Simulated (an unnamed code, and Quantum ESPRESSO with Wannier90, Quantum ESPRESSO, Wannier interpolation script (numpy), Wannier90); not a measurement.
## Do two codes agree on the Hall response of PbSe?

Aim: run one cell of PbSe through two programs and see how far the Hall conductivities agree.

Method: PBE, plane waves, spinors with spin–orbit coupling; Wannier interpolation on the unnamed code's states, and Quantum ESPRESSO with Wannier90.

Report form: the programs' logs are mostly left out.

## Step 1: Set-up

It takes space group Fm-3m (No. 225, cubic). The conventional cell has a = 6.121 Å, b = 6.121 Å, c = 6.121 Å, α = 90.00°, β = 90.00°, γ = 90.00°. Nearest to Pb lie 6 Se at 3.06 Å. Se has 6 Pb at 3.06 Å nearest. Farther neighbours and most contacts between anions are not listed.

The cell is taken from the Crystallography Open Database. 

## Step 2: Self-consistent run, the unnamed code

Without spin–orbit coupling the spin Hall conductivity of a non-magnetic crystal vanishes, so the run uses two-component states. It also sets the energy scale for the windows of the Wannier step. A path through the zone is solved too, as a test for the model.

input.yaml reads:

```yaml
crystal:
  lattice:
    - [0.0, 3.06065, 3.06065]
    - [3.06065, 0.0, 3.06065]
    - [3.06065, 3.06065, 0.0]
  atoms:
    - { symbol: Pb, position: [0.0, 0.0, 0.0] }
    - { symbol: Se, position: [0.5, 0.5, 0.5] }
kpoints:
  mp_grid: { grid: [6, 6, 6] }
  band_path:
    path:
      - [0.0, 0.0, 0.0]
      - [0.5, 0.0, 0.5]
      - [0.625, 0.25, 0.625]
      - [0.375, 0.375, 0.75]
      - [0.0, 0.0, 0.0]
      - [0.5, 0.5, 0.5]
    npoints: 15
scf:
  occupations: { method: fermi_dirac, width: 0.05 }
  n_extra_bands: 8
  max_iter: 120
hamiltonian:
  xc: pbe
  pseudopotentials: { kind: nc_fr }
magnetization:
  noncollinear: true
  spin_orbit: true
basis:
  ecutwfc: 940.0
output:
  write_bands: true
  eigenvalues: true
checkpoint:
  write: ck
```

Launch:

```bash
$ dft run input.yaml --threads 2 --pin off --max-ram 6144MiB --backend cpu --events-out ev --progress --plain --runs-dir out
```

Run time: 33 s. Hardware: 2 threads of Arm Neoverse V1, shared host; peak memory 0.74 GiB; 65 s of CPU time.

This step gave:

```
Fermi energy                      : 9.394 eV
gap, the smaller of mesh and path : 0.194 eV
```

The run, held to time reversal, converged; its Fermi energy lies at 9.39 eV on this program's zero.

The cutoff lies under the one recommended for these potentials, to save time; total energies need not be converged at it.

## Step 3: Overlaps and projections

The dense sums are done on a tight-binding model made from this coarse mesh. The frozen window covers the Fermi energy, where the model has to be best; the outer window reaches high to give the trial orbitals states to project on.

Trial orbitals: Pb 6s, Pb 6p, Se 4s and Se 4p (16 spinor functions). The windows are counted from the Fermi energy of the run before: outer to 11.2 eV above it, frozen to 2.0 eV.

input.yaml, the sections that differ from step 2:

```yaml
kpoints:
  mp_grid: { grid: [6, 6, 6] }
checkpoint:
  read: ck
  post_process_only: true
output:
  wannier:
    kmesh: [4, 4, 4]
    projections:
      - { species: Pb, l: s, shell: 6 }
      - { species: Pb, l: p, shell: 6 }
      - { species: Se, l: s, shell: 4 }
      - { species: Se, l: p, shell: 4 }
    seedname: w
    disentanglement: { window: [-4.31, 20.65], frozen_window: [-4.31, 11.38] }
# crystal, scf, hamiltonian, magnetization, basis: as in step 2
```

Wall time 53 s (2 threads); peak memory 0.81 GiB; 1.7 min of CPU time.

The run warns that some states missed the solver's threshold; the test on the path below shows whether that reached the model.

The run wrote the overlaps, projections and energies for the next step.

## Step 4: Berry-phase sums

The spin Berry curvature peaks sharply where spin–orbit coupling splits states near the Fermi energy, so the sum is repeated on finer meshes, and a temperature smooths the occupation step.

A script picks the subspace from the projections, lowers the spread by a short descent, and takes spin and orbital operators from the orthonormalised projections. Pairs of states closer than 0.02 eV are damped in the spin and orbital sums (the key broadening serves the optics alone). Meshes are rounded to multiples of the Wannier mesh, and the results are averaged over the point group, which imposes its zeros and equalities. The tops of the windows are set anew from the energies on the Wannier mesh. 

berry.in reads:

```
seed = w
model = projections
fermi_energy = 9.39394
temperature = 300
threads = 2
meshes = 28 28 28  60 60 60  88 88 88
reduce_mesh = true
outer_window = -4.31 18.52
frozen_window = -4.31 11.63
subspace_iterations = 15
spread_steps = 150
start = atomic
broadening = 0.2
bands_file = bands.tsv
path = 0 0 0  0.5 0 0.5  0.625 0.25 0.625  0.375 0.375 0.75  0 0 0  0.5 0.5 0.5
check_window = 1.6
```

Launch:

```bash
$ python berry.py berry.in
```

Run time: 18 s. Hardware: 2 threads; peak memory 0.15 GiB.

The model follows the run's bands within 1.6 eV of the Fermi energy to 15 meV r.m.s. and 42 meV at worst, inside the 50 and 400 meV that were set as limits.

On the meshes from coarse to fine the spin Hall component z:xy at 300 K reads 238, 239 and 239 (hbar/e) S/cm. The last step changes it by under 1 %, so at the Fermi energy the sum has settled for this model.

T = 300 K, mesh [88, 88, 88]. Table of spin Hall conductivity, z:xy = x:yz = y:zx by shift of the Fermi energy, zero at the neutral filling:

```
shift of the Fermi energy (eV)  spin Hall conductivity, z:xy = x:yz = y:zx ((hbar/e) S/cm)
                         -1.50                                                         350
                         -1.35                                                         362
                         -1.20                                                         358
                         -1.05                                                         344
                         -0.95                                                         333
                         -0.80                                                         317
                         -0.65                                                         285
                         -0.50                                                         233
                         -0.35                                                         171
                         -0.20                                                         179
                         -0.05                                                         237
                          0.00                                                         239
                          0.05                                                         237
                          0.20                                                         179
                          0.35                                                         142
                          0.50                                                         138
                          0.65                                                         150
                          0.80                                                         175
                          0.95                                                         204
                          1.05                                                         218
                          1.20                                                         232
                          1.35                                                         241
                          1.50                                                         245
```

## Step 5: Self-consistent run, Quantum ESPRESSO

The second program starts from the same cell.

scf.in reads:

```
&control
  calculation = 'scf', prefix = 'w', outdir = './tmp', pseudo_dir = './pseudo'
/
&system
  ibrav = 0, nat = 2, ntyp = 2
  ecutwfc = 73
  occupations = 'smearing', smearing = 'mv', degauss = 0.009996
  nbnd = 39
  noncolin = .true., lspinorb = .true.
/
&electrons
  conv_thr = 1e-09, mixing_beta = 0.7, mixing_mode = 'plain', electron_maxstep = 100
/
CELL_PARAMETERS angstrom
 0.00000000 3.06065000 3.06065000
 3.06065000 0.00000000 3.06065000
 3.06065000 3.06065000 0.00000000
ATOMIC_SPECIES
 Pb 1.0 Pb.upf
 Se 1.0 Se.upf
ATOMIC_POSITIONS crystal
 Pb 0.00000000 0.00000000 0.00000000
 Se 0.50000000 0.50000000 0.50000000
K_POINTS automatic
 6 6 6 0 0 0
```

Launch:

```bash
$ OMP_NUM_THREADS=1 mpirun -n 2 pw.x -nk 2 -in scf.in > scf.out
```

Read from the output:

```
Fermi energy : 9.397 eV
```

The run, held to time reversal, converged; its Fermi energy lies at 9.40 eV on this program's zero.

## Step 6: States on the Wannier mesh

This interface needs every point of a uniform mesh, without symmetry, and many empty states for the outer window.

nscf.in reads:

```
&control
  calculation = 'nscf', prefix = 'w', outdir = './tmp', pseudo_dir = './pseudo', verbosity = 'low'
/
&system
  ibrav = 0, nat = 2, ntyp = 2
  ecutwfc = 73
  occupations = 'smearing', smearing = 'mv', degauss = 0.009996
  nbnd = 46
  noncolin = .true., lspinorb = .true.
  nosym = .true., noinv = .true.
/
&electrons
  conv_thr = 1e-09, mixing_beta = 0.7, mixing_mode = 'plain', electron_maxstep = 100, diago_full_acc = .true.
/
CELL_PARAMETERS angstrom
 0.00000000 3.06065000 3.06065000
 3.06065000 0.00000000 3.06065000
 3.06065000 3.06065000 0.00000000
ATOMIC_SPECIES
 Pb 1.0 Pb.upf
 Se 1.0 Se.upf
ATOMIC_POSITIONS crystal
 Pb 0.00000000 0.00000000 0.00000000
 Se 0.50000000 0.50000000 0.50000000
K_POINTS crystal
64
 0.0000000000 0.0000000000 0.0000000000 0.01562500
 0.0000000000 0.0000000000 0.2500000000 0.01562500
 0.0000000000 0.0000000000 0.5000000000 0.01562500
 ... (the rest of the uniform mesh)
```

Launch:

```bash
$ OMP_NUM_THREADS=1 mpirun -n 2 pw.x -nk 2 -in nscf.in > nscf.out
```

## Step 7: Overlaps, projections and spin matrices

Overlaps between neighbouring points give spreads and the position operator; the spin matrices serve the spin current.

pw2wan.in reads:

```
&inputpp
  outdir = './tmp', prefix = 'w', seedname = 'w'
  write_mmn = .true., write_amn = .true., write_spn = .true., spn_formatted = .true.
/
```

Launch:

```bash
$ OMP_NUM_THREADS=1 mpirun -n 2 pw2wannier90.x -in pw2wan.in > pw2wannier90.out
```

## Step 8: Wannier90

The subspace is chosen for smoothness across the zone with the frozen states kept; with no localisation steps the functions are the projections of the trial orbitals on that subspace.

w.win reads:

```
num_wann = 16
num_bands = 26
exclude_bands = 1-20
dis_win_max = 17.86
dis_froz_max = 11.63
dis_num_iter = 40
dis_conv_tol = 1e-7
dis_mix_ratio = 0.8
num_iter = 0
conv_tol = 1e-6
conv_window = 4
num_print_cycles = 50
guiding_centres = true
spinors = true
spn_formatted = true
write_u_matrices = true
begin projections
f=0.000000,0.000000,0.000000:s;p
f=0.500000,0.500000,0.500000:s;p
end projections
begin unit_cell_cart
ang
 0.00000000 3.06065000 3.06065000
 3.06065000 0.00000000 3.06065000
 3.06065000 3.06065000 0.00000000
end unit_cell_cart
begin atoms_frac
Pb 0.00000000 0.00000000 0.00000000
Se 0.50000000 0.50000000 0.50000000
end atoms_frac
mp_grid = 4 4 4
begin kpoints
 0.0000000000 0.0000000000 0.0000000000
 0.0000000000 0.0000000000 0.2500000000
 0.0000000000 0.0000000000 0.5000000000
 ... (the rest of the uniform mesh)
end kpoints
```

Launch:

```bash
$ OMP_NUM_THREADS=1 mpirun -n 2 wannier90.x w > wannier90.out
```

Read from the output:

```yaml
gauge_invariant_spread: 23.09 Å²
diagonal_spread: 0.001298 Å²
off_diagonal_spread: 10.23 Å²
total_spread: 33.32 Å²
```

Interpolated by postw90 (geninterp) along a path through the zone, the model misses the run's bands near the Fermi energy by 11 meV r.m.s. (28 meV at most).

## Step 9: Sums over the zone

The same sums are made on Wannier90's model.

A script takes Wannier90's subspace and gauge as they are, with no iterations of its own, and reads the exact spin matrices. Pairs of states closer than 0.02 eV are damped in the spin and orbital sums (the key broadening serves the optics alone). Meshes are rounded to multiples of the Wannier mesh, and the results are averaged over the point group, which imposes its zeros and equalities. 

berry.in reads:

```
seed = w
model = wannier90
reduce_mesh = true
fermi_energy = 9.39349
temperature = 300
threads = 2
meshes = 28 28 28  60 60 60  88 88 88
outer_window = -4.36 17.86
frozen_window = -4.36 11.63
broadening = 0.1
```

Launch:

```bash
$ python berry.py berry.in
```

It took 18 s on 2 threads; peak memory 0.12 GiB.

The model follows the run's bands within 1.6 eV of the Fermi energy to 11 meV r.m.s. and 28 meV at worst, inside the 50 and 400 meV that were set as limits.

On the meshes from coarse to fine the spin Hall component z:xy at 300 K reads 241, 241 and 241 (hbar/e) S/cm. The last step changes it by under 1 %, so at the Fermi energy the sum has settled for this model.

## Step 10: The two chains compared

Potentials: norm-conserving in the unnamed code, norm-conserving in Quantum ESPRESSO (the same PseudoDojo files). Cutoffs 940 and 993.2 eV, self-consistent meshes 6×6×6 and 6×6×6, smearing 0.05 and 0.136 eV.

```csv
quantity,unnamed code,Quantum ESPRESSO
spin Hall conductivity ((hbar/e) S/cm),239,241
"miss along the path near the Fermi energy, r.m.s. (eV)",0.01500,0.0108
```

The runs together, line z:xy. Spin Hall conductivity, z:xy against shift of the Fermi energy, zero at the neutral filling; values in (hbar/e) S/cm:

| shift of the Fermi energy (eV) | unnamed code | Quantum ESPRESSO |
| --- | --- | --- |
| -1.50 | 350 | 344 |
| -1.40 | 358 | 351 |
| -1.35 | 362 | 355 |
| -1.25 | 361 | 354 |
| -1.20 | 358 | 351 |
| -1.10 | 350 | 343 |
| -1.00 | 339 | 333 |
| -0.95 | 333 | 328 |
| -0.85 | 322 | 318 |
| -0.75 | 310 | 309 |
| -0.70 | 300 | 299 |
| -0.60 | 269 | 271 |
| -0.55 | 252 | 255 |
| -0.45 | 213 | 218 |
| -0.35 | 171 | 177 |
| -0.30 | 160 | 165 |
| -0.20 | 179 | 182 |
| -0.10 | 226 | 229 |
| -0.05 | 237 | 239 |
| 0.00 | 239 | 241 |
| 0.05 | 237 | 239 |
| 0.10 | 227 | 230 |
| 0.20 | 179 | 183 |
| 0.30 | 149 | 153 |
| 0.35 | 142 | 146 |
| 0.45 | 138 | 141 |
| 0.55 | 141 | 145 |
| 0.60 | 145 | 149 |
| 0.70 | 156 | 162 |
| 0.75 | 165 | 170 |
| 0.85 | 186 | 192 |
| 0.95 | 204 | 210 |
| 1.00 | 211 | 217 |
| 1.10 | 223 | 229 |
| 1.20 | 232 | 237 |
| 1.25 | 236 | 241 |
| 1.35 | 241 | 246 |
| 1.40 | 243 | 247 |
| 1.50 | 245 | 250 |

## Step 11: A check by hand

The volume an atom is 28.67 Å³, and its cube root, d = 3.06 Å, serves as a length scale. One conductance quantum over that length gives (e²/h)/d = 3.874×10⁻⁵ S / 3.06×10⁻⁸ cm = 1266 S/cm. The computed 241 (ħ/e) × S/cm is 0.19 of that.

## Step 12: What came out

- spin Hall conductivity, the unnamed code: 239 (hbar/e) S/cm
- spin Hall conductivity, Quantum ESPRESSO: 241 (hbar/e) S/cm

In words: The spin Hall conductivities, 239 and 241, differ by 0.83 % of the larger. Both models are summed by one script on like meshes, so this tests the states and the Wannier functions, not the sum. The spin operators differ too: projected for the unnamed code, exact for Quantum ESPRESSO. postw90, at 0 K, on coarse meshes and at the typed Fermi energy, gives a spin Hall component z:xy of 242 on 28×28×28; sums at 0 K on such meshes scatter, so these are rough checks. Only the intrinsic part is computed; wherever there are carriers, scattering adds side-jump and skew parts of either sign.

[Logs and program files are shortened in this print: banners, set-up blocks, solver, clock and traceback lines can be left out without a mark of their own.]

[Logs are printed without paths, hosts, clocks, repeated set-up lines and the standing remarks that a program may print on its own settings, such as how far it seeks lower states.]

[Hosts, paths, dates, database ids (printed as entryN), source tags and the programs' standing remarks are cut or masked in the printed files.]

[Where a cell is said to come from a database of computed structures, the database is the Materials Project.]

[Lattice constants of own cells that a recipe calls measured were typed without a cited source.]

[This study's Quantum ESPRESSO runs used version 7.5.]
